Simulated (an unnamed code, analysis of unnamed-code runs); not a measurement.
# A hop of Br in CsBr (Pm-3m), charge +1, part 4 of 4

How high is the barrier when Br changes place in CsBr (Pm-3m)? The case: V_Br hop (4.2 Å), charge +1, in a cell of 54 host atoms with 1 Br taken out.

unnamed code; plane-wave PAW DFT, PBEsol; nudged elastic band between two relaxed defect structures at fixed charge in a uniform background; PAW set soft_1.

So far, barrier forward (eV): step 4 (nudged elastic band, charge +1, PBEsol) 0.406; step 6 (barrier from single points, PBEsol, denser k-mesh) 0.406; step 8 (barrier from single points, r2SCAN) 0.559.

### 10. Single point at the top of the path, HSE06

The same for the top of the band.

This step: plane-wave PAW DFT, HSE06; single point of a defect supercell on a structure of the PBEsol path; PAW set soft_1.

File qp1.top.hse06/input.yaml:

```yaml
crystal:
  lattice:
    - [12.72793179, 0.0, 0.0]
    - [0.0, 12.72793179, 0.0]
    - [0.0, 0.0, 12.72793179]
  atoms:
    - { symbol: Cs, position: [-0.00028603, 0.0030597, -0.00013615] }
    - { symbol: Br, position: [0.16685618, 0.16675839, 0.16706707] }
[... 7 atom lines left out ...]
    - { symbol: Br, position: [0.17103692, 0.49822103, 0.4998981] }
[... 15 atom lines left out ...]
    - { symbol: Br, position: [0.49970557, 0.49820912, 0.17129954] }
[... 2 atom lines left out ...]
    - { symbol: Br, position: [0.49970585, 0.49820547, 0.82857565] }
[... 1 atom line left out ...]
    - { symbol: Br, position: [0.49969994, 0.83532079, 0.17129845] }
    - { symbol: Cs, position: [0.31592656, 0.6667521, 0.31574164] }
    - { symbol: Br, position: [0.49968079, 0.66675938, 0.49995814] }
    - { symbol: Cs, position: [0.31568924, 0.66676004, 0.68379864] }
    - { symbol: Br, position: [0.49969673, 0.83531342, 0.8285607] }
[... 9 atom lines left out ...]
    - { symbol: Br, position: [0.82832631, 0.49820868, 0.4998899] }
[... 4 atom lines left out ...]
    - { symbol: Cs, position: [0.68365108, 0.66675838, 0.31585586] }
    - { symbol: Br, position: [0.82832414, 0.83530826, 0.4998821] }
    - { symbol: Cs, position: [0.68386661, 0.66675614, 0.6836363] }
    - { symbol: Br, position: [0.83641707, 0.83710678, 0.83654018] }
total_charge: 1
basis:
  ecutwfc: 420
  xc_grid: 2
hamiltonian:
  xc: hse06
  pseudopotentials: { kind: paw, paw: { folder: soft_1 } }
kpoints:
  mp_grid: { grid: [1, 1, 1], shift: [0.25, 0.25, 0.25] }
scf:
  occupations: { method: fixed }
  max_iter: 150
output:
  forces: true
  eigenvalues: true
checkpoint:
  write: "../qp1.top.hse06.run"
  compress: false
  write_wavefunctions: false
  write_every: 100000
```

Launch:

```bash
> dft run input.yaml --threads 4 --pin off --max-ram 8478MiB --backend cpu --events-out ev --progress --plain --runs-dir out
```

Numbers of over 12 decimals in the logs are rounded to 6 here.

What it wrote:

```text
[... repeated set-up lines and file paths are left out, and long positions are rounded to six places ...]
Warning: kpoints.mp_grid.shift: disabling space-group detection — at a shift other than 0 and half a step a hybrid functional's run that is held to the crystal's symmetry can end above its lowest state, and by default nothing tells of it, so the full k-mesh [...]
Engine: dft, aarch64-unknown-linux-gnu
Pseudopotentials: kind: paw
Pseudopotential: Cs, paw, valence charge 9, recommended cutoff 420 eV (normal), soft_1/Cs.paw
Pseudopotential: Br, paw, valence charge 7, recommended cutoff 420 eV (normal), soft_1/Br.paw
Functional definition: HSE06
  parameter a = 0.25
  parameter omega = 0.11/bohr
  exchange = pbe_x - a*pbe_x_sr(omega) + a*exact_x_sr(omega)
  correlation = pbe_c
davidson cushion auto → on  (no smearing: the cushion is to keep the highest requested band from converging to the state above it; pin scf.eigensolver.cushion to override)
Crystal: 53 atoms, lattice volume = 2061.928 Å³
[...]
SCF iter   4: F=—  HF=-225574.724610 eV  |F-HF|=—  |Δ(HF+E_count)|=   1.10e-1  Δρ=1.06e-3  dr2=8.28e-2  ethr=5.09e-5  ⟨swp⟩=5.0  Hψ=862  notcnv=0
SCF iter   5: F=—  HF=-225574.710977 eV  |F-HF|=—  |Δ(HF+E_count)|=   1.36e-2  Δρ=5.04e-4  dr2=4.96e-3  ethr=1.95e-5  ⟨swp⟩=8.0  Hψ=794  notcnv=0  defer=1
SCF iter   6: F=-225574.713545 eV  HF=-225574.713750 eV  |F-HF|=2.05e-4  |Δ(HF+E_count)|=   2.77e-3  Δρ=9.49e-5  dr2=4.51e-4  ethr=1.17e-6  ⟨swp⟩=9.0  Hψ=951  notcnv=0
SCF 1 stopped early in 6 iterations: F = -225574.713545 eV  dr2 = 4.51e-4
  greatest PAW one-centre occupation: 0.926 electrons in one spin orbital (limit 2), on the Cs atom at site 51 (counted from 0), in its partial waves of l = 0
Initial density: handed on by an earlier stage of this run
Initial wavefunctions: those handed on with the density
Functional: x = pbe(κ = 0.804, μ = 0.219515) + 0.25 (exact − pbe) at short range (hse, ω = 0.207870 Å⁻¹), c = pbe(β = 0.066725); HSE06 as pw.x's `hse` composes it (authors' and Libxc's form: `xc: wpbeh`)
Exchange kernel: α = 0.2500, screened, ω = 0.2079 Å⁻¹, Wigner–Seitz truncation, v(0) = 996.2554 eV·Å³, q-mesh 1×1×1, nearest image of the exchange supercell L = 12.73 Å, pair-density grid 54×54×54, without the augmentation charges, whose exchange is taken in [...]
Frozen-core exchange: fock
```

It took 2.7 min on 4 threads of Arm Neoverse V1, shared host; peak memory 4.3 GiB.

Residual by cycle:

cycle, log10 residual and a bar from the least value:
```
        1        1.5 ##############################
        2        0.2 ######################
        3       -0.7 #################
        4       -1.1 ##############
        5       -2.3 ######
        6       -3.3
```

The run was cut off at its time limit.

After 6 cycles the residual stands at 4.5e-4.

### 11. Single point at the end point, HSE06

The same for the end of the band.

This step: plane-wave PAW DFT, HSE06; single point of a defect supercell on a structure of the PBEsol path; PAW set soft_1.

File qp1.end.hse06/input.yaml:

```yaml
crystal:
  lattice:
    - [12.72793179, 0.0, 0.0]
    - [0.0, 12.72793179, 0.0]
    - [0.0, 0.0, 12.72793179]
  atoms:
    - { symbol: Cs, position: [-0.00027115, 0.00012631, -0.00015651] }
    - { symbol: Br, position: [0.16575546, 0.16731361, 0.16588745] }
[... 13 atom lines left out ...]
    - { symbol: Br, position: [0.17940958, 0.83337158, 0.49985023] }
[... 9 atom lines left out ...]
    - { symbol: Br, position: [0.4997111, 0.49983892, 0.1663438] }
[... 2 atom lines left out ...]
    - { symbol: Br, position: [0.49971388, 0.49983741, 0.83335056] }
[... 1 atom line left out ...]
    - { symbol: Br, position: [0.49968195, 0.83338523, 0.17964986] }
    - { symbol: Cs, position: [0.32508161, 0.65871993, 0.32524232] }
    - { symbol: Br, position: [0.49970664, 0.51315319, 0.49983847] }
    - { symbol: Cs, position: [0.32509757, 0.65872446, 0.67447765] }
    - { symbol: Br, position: [0.49972573, 0.83338594, 0.82004945] }
[... 9 atom lines left out ...]
    - { symbol: Br, position: [0.83320548, 0.49983869, 0.49985528] }
[... 4 atom lines left out ...]
    - { symbol: Cs, position: [0.67432706, 0.65871531, 0.32522242] }
    - { symbol: Br, position: [0.82000853, 0.83338345, 0.49984279] }
    - { symbol: Cs, position: [0.67433123, 0.65872406, 0.6744509] }
    - { symbol: Br, position: [0.83321043, 0.833342, 0.83335817] }
total_charge: 1
basis:
  ecutwfc: 420
  xc_grid: 2
hamiltonian:
  xc: hse06
  pseudopotentials: { kind: paw, paw: { folder: soft_1 } }
kpoints:
  mp_grid: { grid: [1, 1, 1], shift: [0.25, 0.25, 0.25] }
scf:
  occupations: { method: fixed }
  max_iter: 150
output:
  forces: true
  eigenvalues: true
checkpoint:
  write: "../qp1.end.hse06.run"
  compress: false
  write_wavefunctions: false
  write_every: 100000
```

What it wrote:

```text
[... repeated set-up lines and file paths are left out, and long positions are rounded to six places ...]
Warning: kpoints.mp_grid.shift: disabling space-group detection — at a shift other than 0 and half a step a hybrid functional's run that is held to the crystal's symmetry can end above its lowest state, and by default nothing tells of it, so the full k-mesh [...]
Engine: dft, aarch64-unknown-linux-gnu
Pseudopotentials: kind: paw
Pseudopotential: Cs, paw, valence charge 9, recommended cutoff 420 eV (normal), soft_1/Cs.paw
Pseudopotential: Br, paw, valence charge 7, recommended cutoff 420 eV (normal), soft_1/Br.paw
Functional definition: HSE06
  parameter a = 0.25
  parameter omega = 0.11/bohr
  exchange = pbe_x - a*pbe_x_sr(omega) + a*exact_x_sr(omega)
  correlation = pbe_c
davidson cushion auto → on  (no smearing: the cushion is to keep the highest requested band from converging to the state above it; pin scf.eigensolver.cushion to override)
Crystal: 53 atoms, lattice volume = 2061.928 Å³
[...]
Initial density: superposition of atomic densities (chi_scale 0.1, normalization cell, long waves kept (reshape's long-wave potential 0.13 eV rms))
Initial wavefunctions: pseudopotential atomic-orbital guess
Functional: x = pbe(κ = 0.804, μ = 0.219515), c = pbe(β = 0.066725), warm-up for x = pbe(κ = 0.804, μ = 0.219515) + 0.25 (exact − pbe) at short range (hse, ω = 0.207870 Å⁻¹), c = pbe(β = 0.066725); [...]
SCF iter   1: F=—  HF=-225585.545609 eV  |F-HF|=—  |Δ(HF+E_count)|=         —  Δρ=2.76e-2  dr2=3.02e1  ethr=1.00e-1  ⟨swp⟩=9.0  Hψ=963  notcnv=0
preconditioner: auto → none  [insulator: Δε(μ)=3.281 eV  Ē_g=10.813 eV  n_scr=340 (ndim 8)  ℏωp=15.7 eV  f_vac=0.004]
iter 2 solved again at ethr=3.66e-4 eV; its pass at ethr=7.12e-3 eV (dr2=1.55e0 eV) is discarded
SCF iter   2: F=—  HF=-225575.322096 eV  |F-HF|=—  |Δ(HF+E_count)|=    1.02e1  Δρ=7.69e-3  dr2=1.57e0  ethr=3.66e-4  ⟨swp⟩=7.0  Hψ=1714  notcnv=0  defer=1
SCF iter   3: F=—  HF=-225575.112031 eV  |F-HF|=—  |Δ(HF+E_count)|=   2.10e-1  Δρ=3.44e-3  dr2=2.25e-1  ethr=3.66e-4  ⟨swp⟩=5.0  Hψ=735  notcnv=0
SCF iter   4: F=—  HF=-225575.223902 eV  |F-HF|=—  |Δ(HF+E_count)|=   1.12e-1  Δρ=1.16e-3  dr2=1.06e-1  ethr=5.31e-5  ⟨swp⟩=8.0  Hψ=901  notcnv=0
SCF iter   5: F=—  HF=-225575.205187 eV  |F-HF|=—  |Δ(HF+E_count)|=   1.87e-2  Δρ=5.20e-4  dr2=4.60e-3  ethr=2.50e-5  ⟨swp⟩=7.0  Hψ=799  notcnv=0  defer=2
```

It took 82 s on 4 threads; peak memory 2.8 GiB.

Residual by cycle:

cycle, log10 residual and a bar from the least value:
```
        1        1.5 ##############################
        2        0.2 ####################
        3       -0.6 #############
        4       -1.0 ###########
        5       -2.3
```

The run was cut off at its time limit.

After 5 cycles the residual stands at 0.0046.

### 12. Outcome

```
barrier forward                                   : 0.41 eV
barrier backward                                  : 0.41 eV
end less start                                    : 0.00 eV
hop length                                        : 3.91 Å
band iterations, as the log counts them           : 4
barrier from single points, PBEsol, denser k-mesh : 0.41 eV
barrier from single points, r2SCAN                : 0.56 eV
```

The top of the band lies 0.41 eV above the start and 0.41 eV above the end, which are alike in energy and neighbours. With an assumed prefactor of 1e13 per second it gives one hop a second along this one path at about 160 K; whether such hops link up through the crystal wasn't checked. At the top Br33 stands 3.31 Å from its nearest Cs, 0.34 Å closer than at the start. Across functionals on this path (PBEsol 0.406 and r2SCAN 0.559 eV) the forward values spread by 0.152 eV. The order of the top as a saddle was not checked for all atoms, so a bent path could be lower. No image-charge correction is applied; it largely cancels along a path if the charge stays localised alike. What this leaves open: one k-point off the zone centre stands for the whole zone; spin–orbit coupling, which can matter with heavy atoms, is left out.

[Logs are printed without paths, hosts, clocks, repeated set-up lines and the standing remarks that a program may print on its own settings, such as how far it seeks lower states.]

[Hosts, paths, dates, database ids (printed as entryN), source tags and the programs' standing remarks are cut or masked in the printed files.]
